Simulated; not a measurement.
# Collinear magnetic orders of Mn2Sb

A self-consistent run ends on one state, which hangs on the start. Several orders of Mn2Sb are therefore started and their energies compared.

Program: an electronic-structure code. Level of theory: PBEsol; plane-wave spin-polarised DFT, collinear, default PAW files, self-consistent single point. Results are calculated unless marked as measured.

### Step 1. The structure

The structure is tetragonal, space group P4/nmm (No. 129). Conventional cell: a = 4.078 Å, b = 4.078 Å, c = 6.557 Å, α = 90.00°, β = 90.00°, γ = 90.00°. Nearest to Mn lie 4 Sb at 2.74 Å and 8 Mn at 2.79 to 2.88 Å. Nearest to Mn lie 4 Mn at 2.79 Å and 5 Sb at 2.83 to 2.88 Å. Nearest to Sb lie 9 Mn at 2.74 to 2.88 Å. Farther neighbours are not listed.

### Step 2. Start 1: ferro ++++

The first start has every moment pointing the same way.

Contents of input.yaml:

```yaml
crystal:
  lattice:
    - [4.078, 0.0, 0.0]
    - [0.0, 4.078, 0.0]
    - [0.0, 0.0, 6.557]
  atoms:
    - { symbol: Mn, position: [0.0, 0.0, 0.0], spin: 3.5 }
    - { symbol: Mn, position: [0.5, 0.5, 0.0], spin: 3.5 }
    - { symbol: Mn, position: [0.5, 0.0, 0.2897], spin: 3.5 }
    - { symbol: Mn, position: [0.0, 0.5, 0.7103], spin: 3.5 }
    - { symbol: Sb, position: [0.5, 0.0, 0.7207] }
    - { symbol: Sb, position: [0.0, 0.5, 0.2793] }
magnetization:
  spin_polarized: true
kpoints:
  mp_grid: { grid: [10, 10, 6] }
hamiltonian:
  xc: pbesol
scf:
  occupations: { method: fermi_dirac, width: 0.15 }
  lower_state_search: "off"
checkpoint:
  write: ground.run
  compress: false
  write_wavefunctions: false
  write_every: 100000
```

Started as:

```
dft run input.yaml --threads 8 --pin off --max-ram 15360MiB --backend cpu --events-out ev --progress --plain --runs-dir out
```

Numbers of over 12 decimals in the logs are rounded to 6 here.

The log of the run:

```text
band count auto-derived: 64 (N_el = 90.0; filled up to band 45; 63 by the electrons, moments and atoms)
Engine: dft, aarch64-unknown-linux-gnu
Pseudopotentials: kind: paw
Pseudopotential: Mn, paw, valence charge 15, recommended cutoff 420 eV (normal), Mn.paw
Pseudopotential: Sb, paw, valence charge 15, recommended cutoff 420 eV (normal), Sb.paw
Functional definition: PBEsol
  exchange = pbesol_x
  correlation = pbesol_c
Crystal: 6 atoms, lattice volume = 109.043 Å³
Basis set: ecut = 420 eV, 2117 PW (Γ)
Bands: 64, of which v1, the nominal top of the filled ones, is band 45 counted from 1 (44 counted from 0)
Symmetry: 16 space group operations
Space group: P4/nmm (ITA 129), of the structure as read, at distance tolerance 4.8e-5 Å
Magnetic group: BNS 129.411 (UNI 1071), of the structure as read, at distance tolerance 4.8e-5 Å
k-points: 84 of 600
Non-local potential: Mn, projectors of the file, l = 0: 3, l = 1: 2, l = 2: 3, l = 3: 1
Non-local potential: Sb, projectors of the file, l = 0: 2, l = 1: 2, l = 2: 2, l = 3: 2
PAW form: soft (Blöchl's): semilocal exchange-correlation on the pseudo side does not see the compensation charge
PAW frozen core: Mn, regenerated for the run's functional, and the local potential with it (the file was generated under x = pbe(κ = 0.804, μ = 0.219515), c = pbe(β = 0.066725))
PAW frozen core: Sb, regenerated for the run's functional, and the local potential with it (the file was generated under x = pbe(κ = 0.804, μ = 0.219515), c = pbe(β = 0.066725))
PAW one-centre angular grid: Mn, 590 points (default); XC on 64 Gauss nodes
PAW one-centre angular grid: Sb, 590 points (default); XC on 64 Gauss nodes
Initial density: superposition of atomic densities (chi_scale 0.1, normalization cell)
Starting moments: Σ|m| = 14 μB on 4 of 6 sites
Initial wavefunctions: pseudopotential atomic-orbital guess
Functional: x = pbesol(κ = 0.804, μ = 0.123457), c = pbesol(β = 0.046)
SCF iter   1: F=—  HF=-28291.498546 eV  |F-HF|=—  |Δ(HF+E_count)|=         —  Δρ=5.40e-2 (↑2.79e-2 ↓5.40e-2)  dr2=1.52e1  dr2_m=6.40e-1  M=12.490 μB ∫|m|=13.131 μB  β_m=0.30  ethr=3.10e-3  ⟨swp⟩=6.2  Hψ=40575  notcnv=0  defer=133
preconditioner: auto → Kerker (q_TF=auto, 2.642 Å⁻¹)  [metal: Δε(μ)=0.002 eV  Ē_g=15.617 eV  σ=0.150 eV  W_gap=0.00  n_scr=36 (ndim 8)  ℏωp=27.1 eV  f_vac=0.000  D(μ)=5.83/eV (n_scr^D=50)]
spin=Collinear: Kerker preconditioning applied to the charge; magnetization (m = ρ↑ − ρ↓) channel mixes plain (no charge-response kernel on spin).
SCF iter   2: F=—  HF=-28290.742395 eV  |F-HF|=—  |Δ(HF+E_count)|=   7.56e-1  Δρ=3.96e-2 (↑3.96e-2 ↓2.24e-2)  dr2=4.33e0  dr2_m=3.30e-1  M=12.316 μB ∫|m|=12.941 μB  β_m=0.30  ethr=3.10e-3  ⟨swp⟩=2.8  Hψ=16519  notcnv=0  defer=506
Mixer restart at iter 2: flushing history
spin-set hold released at iteration 2 (the charge has settled, or the pull on large starting moments outlasts its swing): the magnetisation degrees of freedom join the quasi-Newton model from the next iteration; the mixer history was flushed
SCF iter   3: F=—  HF=-28290.559198 eV  |F-HF|=—  |Δ(HF+E_count)|=   1.83e-1  Δρ=3.65e-2 (↑1.15e-2 ↓3.65e-2)  dr2=7.15e0  dr2_m=2.13e-1  M=12.610 μB ∫|m|=13.240 μB  β_m=0.28  ethr=3.10e-3  ⟨swp⟩=2.0  Hψ=14019  notcnv=0  defer=506
SCF iter   4: F=—  HF=-28290.317297 eV  |F-HF|=—  |Δ(HF+E_count)|=   2.42e-1  Δρ=1.92e-2 (↑1.92e-2 ↓1.33e-2)  dr2=1.85e0  dr2_m=1.60e-1  M=12.479 μB ∫|m|=13.120 μB  β_m=0.17  ethr=3.10e-3  ⟨swp⟩=2.1  Hψ=13559  notcnv=0  defer=484
SCF iter   5: F=—  HF=-28290.164783 eV  |F-HF|=—  |Δ(HF+E_count)|=   1.53e-1  Δρ=1.42e-2 (↑1.42e-2 ↓9.33e-3)  dr2=1.07e0  dr2_m=7.74e-2  M=12.485 μB ∫|m|=13.143 μB  β_m=0.35  ethr=2.06e-3  ⟨swp⟩=2.0  Hψ=12751  notcnv=0  defer=478
SCF iter   6: F=—  HF=-28289.980028 eV  |F-HF|=—  |Δ(HF+E_count)|=   1.85e-1  Δρ=3.96e-3 (↑3.96e-3 ↓2.03e-3)  dr2=8.02e-2  dr2_m=3.28e-3  M=12.498 μB ∫|m|=13.170 μB  β_m=0.44  ethr=1.19e-3  ⟨swp⟩=2.1  Hψ=15358  notcnv=0  defer=478
SCF iter   7: F=—  HF=-28289.966500 eV  |F-HF|=—  |Δ(HF+E_count)|=   1.35e-2  Δρ=1.80e-3 (↑1.80e-3 ↓1.45e-3)  dr2=2.17e-2  dr2_m=3.33e-4  M=12.532 μB ∫|m|=13.196 μB  β_m=0.55  ethr=8.91e-5  ⟨swp⟩=1.7  Hψ=13516  notcnv=0  defer=456
SCF iter   8: F=—  HF=-28289.964278 eV  |F-HF|=—  |Δ(HF+E_count)|=   2.22e-3  Δρ=1.27e-3 (↑1.27e-3 ↓6.55e-4)  dr2=6.66e-3  dr2_m=1.42e-4  M=12.545 μB ∫|m|=13.202 μB  β_m=0.72  ethr=2.41e-5  ⟨swp⟩=1.3  Hψ=10545  notcnv=0  defer=456
SCF iter   9: F=—  HF=-28289.963933 eV  |F-HF|=—  |Δ(HF+E_count)|=   3.45e-4  Δρ=3.39e-4 (↑2.98e-4 ↓3.39e-4)  dr2=2.63e-4  dr2_m=6.49e-5  M=12.539 μB ∫|m|=13.195 μB  β_m=0.85  ethr=7.40e-6  ⟨swp⟩=1.0  Hψ=10363  notcnv=0  defer=456
SCF iter  10: F=—  HF=-28289.963964 eV  |F-HF|=—  |Δ(HF+E_count)|=   3.08e-5  Δρ=3.57e-4 (↑2.21e-4 ↓3.57e-4)  dr2=4.49e-4  dr2_m=1.44e-5  M=12.535 μB ∫|m|=13.192 μB  β_m=0.85  ethr=2.92e-7  ⟨swp⟩=2.0  Hψ=13060  notcnv=0  defer=456
SCF iter  11: F=—  HF=-28289.963953 eV  |F-HF|=—  |Δ(HF+E_count)|=   1.15e-5  Δρ=1.47e-4 (↑1.47e-4 ↓8.17e-5)  dr2=6.11e-5  dr2_m=3.07e-6  M=12.540 μB ∫|m|=13.197 μB  β_m=0.93  ethr=2.92e-7  ⟨swp⟩=1.3  Hψ=10569  notcnv=0  defer=456
SCF iter  12: F=—  HF=-28289.963944 eV  |F-HF|=—  |Δ(HF+E_count)|=   8.35e-6  Δρ=6.06e-5 (↑6.06e-5 ↓2.09e-5)  dr2=6.14e-6  dr2_m=9.15e-7  M=12.540 μB ∫|m|=13.197 μB  β_m=0.96  ethr=6.79e-8  ⟨swp⟩=1.0  Hψ=10447  notcnv=0  defer=456
SCF iter  13: F=—  HF=-28289.963944 eV  |F-HF|=—  |Δ(HF+E_count)|=   4.88e-8  Δρ=2.17e-5 (↑2.17e-5 ↓1.98e-5)  dr2=1.48e-6  dr2_m=1.43e-7  M=12.541 μB ∫|m|=13.198 μB  β_m=0.91  ethr=6.82e-9  ⟨swp⟩=1.5  Hψ=10593  notcnv=0  defer=456
SCF iter  14: F=—  HF=-28289.963944 eV  |F-HF|=—  |Δ(HF+E_count)|=   2.62e-8  Δρ=1.56e-5 (↑1.56e-5 ↓3.52e-6)  dr2=3.79e-7  dr2_m=4.45e-8  M=12.541 μB ∫|m|=13.199 μB  β_m=0.82  ethr=1.64e-9  ⟨swp⟩=1.7  Hψ=11654  notcnv=0  defer=456
iter 15 met the thresholds in force, and the SCF goes on: an eigenvalue changes by 0.95 meV, over its tolerance of 0.50 meV (output.eigenvalues, Limitations)
SCF iter  15: F=-28289.963944 eV  HF=-28289.963944 eV  |F-HF|=7.89e-8  |Δ(HF+E_count)|=   2.49e-8  Δρ=6.25e-6 (↑6.25e-6 ↓3.25e-6)  dr2=8.39e-8  dr2_m=3.15e-9  M=12.541 μB ∫|m|=13.199 μB  β_m=0.69  ethr=1.11e-10  ⟨swp⟩=3.0  Hψ=21367  notcnv=0
SCF iter  16: F=-28289.963944 eV  HF=-28289.963944 eV  |F-HF|=6.89e-9  |Δ(HF+E_count)|=   1.35e-8  Δρ=1.44e-6 (↑1.44e-6 ↓1.05e-6)  dr2=8.56e-9  dr2_m=8.92e-11  M=12.541 μB ∫|m|=13.199 μB  ethr=9.32e-11  ⟨swp⟩=1.0  Hψ=23841  notcnv=0
SCF 1 converged in 16 iterations: F = -28289.963944 eV  dr2 = 8.56e-9
  greatest PAW one-centre occupation: 1.002 electrons in one spin orbital (limit 2), on the Mn atom at site 3 (counted from 0), in its partial waves of l = 1
SCF converged after 16 iterations
an eigenvalue changed by more than its tolerance at an iteration that met the thresholds in force, so the SCF went on 1 time: the last check found none over its tolerance
Magnetization: 12.5415 μB (51.2707 up, 38.7293 down)
Absolute magnetization: 13.2056 μB (∫|ρ↑−ρ↓|, with the PAW one-centre terms)
Spin contamination: 0.2863 ħ² per cell (⟨S²⟩ above its minimum at these occupations)
Per-site moments (μB) at R_I (Å): [(2.652631, 1.130539), (2.652631, 1.130539), (3.571215, 1.149526), (3.571215, 1.149526), (-0.089097, 1.130539), (-0.089097, 1.130539)]
Free energy (F): -28289.963944 eV
Harris-Foulkes:  -28289.963944 eV  (|F-HF|=6.89e-9)
Internal energy: -28289.527517 eV  (E = F + TS)
E sigma→0 (E₀):  -28289.745731 eV
Entropy (-TS):   -0.436427 eV (-72.738 meV/atom)
Fermi energy:    13.548770 eV
--- Per-component energies (eV) ---
  E_band       = -1250.605643
  E_kinetic    = 1630.942662
  E_local      = -11509.355757  (includes V_loc(G=0)·N_el)
  E_nonlocal   = 1725.636537
  E_hartree    = 4940.490791
  E_xc         = -721.584633
  E_vxc        = -767.341205  (∫ρ·V_xc dr)
  E_paw        = -14100.608810  (= ΣΔE_a)
  E_vpaw       = -2211.472542  (= ΣTr[D̂ρ^β])
  E_aug_tail   = -0.000042  (compensation charges beyond the density's cutoff)
  E_ewald      = -10256.390580
  E_core_change = 1.342315  (= ΣΔE_core)
  E_smearing   = -0.436427  (= −TS)
  E_closure    = -0.000000  (closes the sum)
  Σ components = -28289.963944   (vs F -28289.963944, Δ=0.00e0)
```

Elapsed: 14 s, on 8 threads of Arm Neoverse V2, shared host; peak memory 1.1 GiB; 1.7 min of CPU time.

Site moment by atom:

```tsv
atom	site moment (μB)
Mn1	2.65
Mn2	2.65
Mn3	3.57
Mn4	3.57
Sb5	-0.09
Sb6	-0.09
```

The run ends ferromagnetic, with moments up to 3.57 μB.

### Step 3. Run 2 (antiferro ++−−)

Opposed moments come next; the k mesh has the same density, so that energies compare.

input.yaml, the sections that differ from step 2:

```yaml
crystal:
  lattice:
    - [4.078, 0.0, 0.0]
    - [0.0, 4.078, 0.0]
    - [0.0, 0.0, 6.557]
  atoms:
    - { symbol: Mn, position: [0.0, 0.0, 0.0], spin: 3.5 }
    - { symbol: Mn, position: [0.5, 0.5, 0.0], spin: 3.5 }
    - { symbol: Mn, position: [0.5, 0.0, 0.2897], spin: -3.5 }
    - { symbol: Mn, position: [0.0, 0.5, 0.7103], spin: -3.5 }
    - { symbol: Sb, position: [0.5, 0.0, 0.7207] }
    - { symbol: Sb, position: [0.0, 0.5, 0.2793] }
output:
  write_density: true
  write_potential: true
  elf: true
  volumetric_format: npy
# magnetization, kpoints, hamiltonian, scf, checkpoint: as in step 2
```

The log of the run:

```text
[...]
Crystal: 6 atoms, lattice volume = 109.043 Å³
Basis set: ecut = 420 eV, 2117 PW (Γ)
Bands: 64, of which v1, the nominal top of the filled ones, is band 45 counted from 1 (44 counted from 0)
Symmetry: 16 space group operations
[...]
k-points: 84 of 600
[...]
Starting moments: Σ|m| = 14 μB on 4 of 6 sites
Starting magnetic order: compensated ferrimagnet; no operation exchanges its spin sublattices
[...]
SCF iter   1: F=—  HF=-28291.576026 eV  |F-HF|=—  |Δ(HF+E_count)|=         —  Δρ=5.68e-2 (↑2.62e-2 ↓5.68e-2)  dr2=1.46e1  dr2_m=8.12e-1  M=-2.003 μB ∫|m|=13.386 μB  β_m=0.30  ethr=3.10e-3  ⟨swp⟩=5.4  Hψ=40338  notcnv=0  defer=253
[...]
SCF iter  16: F=-28290.332864 eV  HF=-28290.332864 eV  |F-HF|=5.28e-8  |Δ(HF+E_count)|=   9.39e-8  Δρ=6.82e-6 (↑6.82e-6 ↓2.01e-6)  dr2=5.92e-8  dr2_m=1.30e-8  M=-2.400 μB ∫|m|=13.416 μB  ethr=1.11e-10  ⟨swp⟩=8.4  Hψ=35852  notcnv=0
SCF 1 converged in 16 iterations: F = -28290.332864 eV  dr2 = 5.92e-8
[...]
SCF converged after 16 iterations
Magnetization: -2.3996 μB (43.8002 up, 46.1998 down)
Absolute magnetization: 13.4239 μB (∫|ρ↑−ρ↓|, with the PAW one-centre terms)
[...]
Per-site moments (μB) at R_I (Å): [(2.622379, 1.130539), (2.622379, 1.130539), (-3.706312, 1.149526), (-3.706312, 1.149526), (-0.018683, 1.130539), (-0.018683, 1.130539)]
Free energy (F): -28290.332864 eV
[...]
Internal energy: -28289.962047 eV  (E = F + TS)
E sigma→0 (E₀):  -28290.147455 eV
Entropy (-TS):   -0.370816 eV (-61.803 meV/atom)
Fermi energy:    13.598560 eV
[...]
--- Band table (eV; the first three rows and the last of 168) ---
  k-point 0 ↑: bands = [... 41 lower, 13.4362, 13.5017, 13.8130, 13.8130, 13.9330, 14.2029, 14.2621, 14.2718, ... 15 higher]
  k-point 1 ↑: bands = [... 41 lower, 13.2862, 13.5017, 13.6360, 13.6360, 14.0472, 14.1807, 14.3531, 14.4010, ... 15 higher]
  k-point 2 ↑: bands = [... 41 lower, 13.0679, 13.3103, 13.3103, 13.5017, 14.1175, 14.1918, 14.4159, 14.6240, ... 15 higher]
  k-point 83 ↓: bands = [... 41 lower, 11.5247, 11.7090, 11.7090, 12.3259, 12.3259, 13.0985, 13.0985, 14.5397, ... 15 higher]
```

Run time: 16 s. Hardware: 8 threads; peak memory 1.2 GiB.

Site moment by atom:

```tsv
atom	site moment (μB)
Mn1	2.62
Mn2	2.62
Mn3	-3.71
Mn4	-3.71
Sb5	-0.02
Sb6	-0.02
```

The run ends ferrimagnetic, with moments up to 3.71 μB, 61.5 meV an atom below the first run in free energy.

Spin density in the ac plane at fractional y = 0.000, with atoms of Mn and Sb within 0.2 Å of it.

Ten even steps from '0' (-6.6 e/Å³) to '9' (4.7 e/Å³), each cell a mean:
```
87655555555668
66655555555566
66555555555556
55555555555555
55555555555555
55555555555555
55555555555555
55555555555555
55555555555555
55555555555555
55555555555555
55555555555555
55555555555555
55555544555555
55555421355555
55555410245555
55555533455555
55555555555555
65555555555555
66655555555566
87655555555667
98665555555678
```
Columns run along a (4.1 Å), rows up along c (6.6 Å). Atoms in or near the plane, at fractional coordinates: Mn at (0.00, 0.00), Mn at (0.50, 0.29), Sb at (0.50, 0.72).

Valence density in the ac plane at fractional y = 0.000, with atoms of Mn and Sb within 0.2 Å of it. It is the smooth field of the valence electrons, not physical close to the nuclei.

Ten steps, logarithmic in the rise over the least value, from '0' (0 e/Å³) to '9' (25 e/Å³), each cell a mean:
```
98421000011268
65311111111246
22111222211112
11112344321111
00113577642110
00113689852100
00113589752100
00012466532100
00001233321000
00001122110000
00000111110000
00000111100000
00001133210000
00001366531000
00013689851000
00013699852100
00012578741100
11111355421111
22111111111112
54211111111134
87421000001258
98521000001379
```
Columns run along a (4.1 Å), rows up along c (6.6 Å). Atoms in or near the plane, at fractional coordinates: Mn at (0.00, 0.00), Mn at (0.50, 0.29), Sb at (0.50, 0.72).

ELF in the ac plane at fractional y = 0.000, with atoms of Mn and Sb within 0.2 Å of it. It is the smooth field of the valence electrons, not physical close to the nuclei.

Values, 22 rows by 14 columns, each cell a mean:
```
0.82 0.71 0.37 0.16 0.20 0.31 0.35 0.35 0.34 0.28 0.15 0.19 0.52 0.75
0.59 0.48 0.23 0.16 0.31 0.40 0.40 0.39 0.41 0.39 0.24 0.16 0.32 0.52
0.22 0.18 0.18 0.30 0.42 0.38 0.33 0.31 0.34 0.39 0.40 0.26 0.16 0.20
0.15 0.18 0.31 0.43 0.38 0.31 0.23 0.21 0.26 0.33 0.42 0.41 0.24 0.17
0.24 0.29 0.44 0.43 0.32 0.18 0.04 0.02 0.08 0.23 0.37 0.46 0.38 0.27
0.25 0.32 0.46 0.41 0.29 0.11 0.00 0.00 0.02 0.16 0.35 0.44 0.41 0.29
0.20 0.28 0.44 0.42 0.31 0.14 0.01 0.00 0.04 0.19 0.36 0.44 0.39 0.25
0.15 0.22 0.41 0.45 0.36 0.26 0.10 0.07 0.15 0.29 0.40 0.46 0.34 0.19
0.10 0.15 0.34 0.48 0.46 0.41 0.35 0.33 0.37 0.42 0.49 0.45 0.25 0.13
0.07 0.10 0.24 0.42 0.55 0.54 0.50 0.50 0.52 0.55 0.52 0.37 0.17 0.09
0.05 0.07 0.15 0.26 0.41 0.48 0.51 0.52 0.51 0.47 0.36 0.23 0.11 0.06
0.06 0.07 0.12 0.17 0.23 0.24 0.23 0.23 0.24 0.24 0.21 0.16 0.09 0.06
0.08 0.09 0.12 0.13 0.13 0.17 0.25 0.27 0.22 0.15 0.13 0.13 0.11 0.09
0.12 0.13 0.14 0.13 0.17 0.32 0.53 0.58 0.46 0.27 0.13 0.13 0.14 0.13
0.18 0.18 0.17 0.13 0.25 0.53 0.80 0.84 0.72 0.46 0.17 0.14 0.18 0.18
0.22 0.23 0.21 0.15 0.27 0.57 0.84 0.89 0.76 0.49 0.18 0.16 0.23 0.23
0.24 0.26 0.28 0.20 0.22 0.44 0.70 0.75 0.62 0.37 0.18 0.23 0.28 0.26
0.18 0.22 0.30 0.29 0.19 0.26 0.42 0.46 0.36 0.23 0.22 0.31 0.27 0.20
0.18 0.17 0.21 0.31 0.29 0.19 0.16 0.16 0.17 0.21 0.32 0.28 0.18 0.18
0.43 0.35 0.21 0.22 0.31 0.27 0.20 0.18 0.22 0.29 0.28 0.20 0.25 0.38
0.78 0.66 0.35 0.18 0.22 0.28 0.27 0.26 0.28 0.27 0.18 0.20 0.48 0.71
0.88 0.78 0.44 0.18 0.17 0.25 0.28 0.28 0.28 0.24 0.14 0.23 0.59 0.82
```
Columns run along a (4.1 Å), rows up along c (6.6 Å). Atoms in or near the plane, at fractional coordinates: Mn at (0.00, 0.00), Mn at (0.50, 0.29), Sb at (0.50, 0.72).

### Step 4. Run 3 (antiferro +−+−)

A self-consistent run from these starting moments shows which magnetic state they lead to.

input.yaml, the sections that differ from step 3:

```yaml
crystal:
  lattice:
    - [4.078, 0.0, 0.0]
    - [0.0, 4.078, 0.0]
    - [0.0, 0.0, 6.557]
  atoms:
    - { symbol: Mn, position: [0.0, 0.0, 0.0], spin: 3.5 }
    - { symbol: Mn, position: [0.5, 0.5, 0.0], spin: -3.5 }
    - { symbol: Mn, position: [0.5, 0.0, 0.2897], spin: 3.5 }
    - { symbol: Mn, position: [0.0, 0.5, 0.7103], spin: -3.5 }
    - { symbol: Sb, position: [0.5, 0.0, 0.7207] }
    - { symbol: Sb, position: [0.0, 0.5, 0.2793] }
# magnetization, kpoints, hamiltonian, scf, checkpoint: as in step 3
# output: removed
```

The log of the run:

```text
[...]
Crystal: 6 atoms, lattice volume = 109.043 Å³
Basis set: ecut = 420 eV, 2117 PW (Γ)
Bands: 64, of which v1, the nominal top of the filled ones, is band 45 counted from 1 (44 counted from 0)
Symmetry: 4 space group operations
[...]
k-points: 144 of 600 (time reversal used)
[...]
Starting moments: Σ|m| = 14 μB on 4 of 6 sites
[...]
Per-site moments (μB) at R_I (Å): [(2.687920, 1.130539), (-2.687906, 1.130539), (3.586362, 1.149526), (-3.586364, 1.149526), (-0.000545187, 1.130539), (0.000544141, 1.130539)]
Free energy (F): -28290.052843 eV
[...]
Internal energy: -28289.578321 eV  (E = F + TS)
E sigma→0 (E₀):  -28289.815582 eV
Entropy (-TS):   -0.474522 eV (-79.087 meV/atom)
Fermi energy:    13.659131 eV
[...]
[key lines of the parts left out:]
SCF converged after 21 iterations
Magnetization: 0.0000 μB (45.0000 up, 45.0000 down)
```

It took 42 s on 8 threads; peak memory 1.6 GiB.

Site moment by atom:

```tsv
atom	site moment (μB)
Mn1	2.69
Mn2	-2.69
Mn3	3.59
Mn4	-3.59
Sb5	0.00
Sb6	0.00
```

The run ends antiferromagnetic, with moments up to 3.59 μB, 14.8 meV an atom below the first run in free energy.

### Step 5. Start 4: antiferro q=(1/2,1/2,0) +−+−+−+−

Wavevectors q are in fractions of the reciprocal vectors of the first cell as typed.

The cell is doubled to 12 atoms to hold this order.

input.yaml, the sections that differ from step 4:

```yaml
crystal:
  lattice:
    - [8.156, 0.0, 0.0]
    - [4.078, 4.078, 0.0]
    - [0.0, 0.0, 6.557]
  atoms:
    - { symbol: Mn, position: [0.0, 0.0, 0.0], spin: 3.5 }
    - { symbol: Mn, position: [0.5, 0.0, 0.0], spin: -3.5 }
    - { symbol: Mn, position: [0.0, 0.5, 0.0], spin: 3.5 }
    - { symbol: Mn, position: [0.5, 0.5, 0.0], spin: -3.5 }
    - { symbol: Mn, position: [0.25, 0.0, 0.2897], spin: 3.5 }
    - { symbol: Mn, position: [0.75, 0.0, 0.2897], spin: -3.5 }
    - { symbol: Mn, position: [0.75, 0.5, 0.7103], spin: 3.5 }
    - { symbol: Mn, position: [0.25, 0.5, 0.7103], spin: -3.5 }
    - { symbol: Sb, position: [0.25, 0.0, 0.7207] }
    - { symbol: Sb, position: [0.75, 0.0, 0.7207] }
    - { symbol: Sb, position: [0.75, 0.5, 0.2793] }
    - { symbol: Sb, position: [0.25, 0.5, 0.2793] }
kpoints:
  mp_grid: { grid: [5, 10, 6] }
# magnetization, hamiltonian, scf, checkpoint: as in step 4
```

The log of the run:

```text
[...]
Crystal: 12 atoms, lattice volume = 218.087 Å³
Basis set: ecut = 420 eV, 4305 PW (Γ)
Bands: 127, of which v1, the nominal top of the filled ones, is band 90 counted from 1 (89 counted from 0)
Symmetry: 4 space group operations
[...]
k-points: 96 of 300
[...]
Starting moments: Σ|m| = 28 μB on 8 of 12 sites
[...]
Free energy (F): -56579.955569 eV
[...]
Internal energy: -56578.994031 eV  (E = F + TS)
E sigma→0 (E₀):  -56579.474800 eV
Entropy (-TS):   -0.961538 eV (-80.128 meV/atom)
Fermi energy:    13.596683 eV
[...]
[key lines of the parts left out:]
SCF converged after 17 iterations
Magnetization: 0.0000 μB (90.0000 up, 90.0000 down)
```

Wall time 34 s (8 threads); peak memory 3.4 GiB; 4.1 min of CPU time.

The run ends antiferromagnetic, with moments up to 3.60 μB, 2.31 meV an atom below the first run in free energy.

(Continued in part 2 of 2.)

[Logs and program files are shortened in this print: banners, set-up blocks, solver, clock and traceback lines can be left out without a mark of their own.]

[Logs are printed without paths, hosts, clocks, repeated set-up lines and the standing remarks that a program may print on its own settings, such as how far it seeks lower states.]

[Hosts, paths, dates, database ids (printed as entryN), source tags and the programs' standing remarks are cut or masked in the printed files.]

[Where a cell is said to come from a database of computed structures, the database is the Materials Project.]
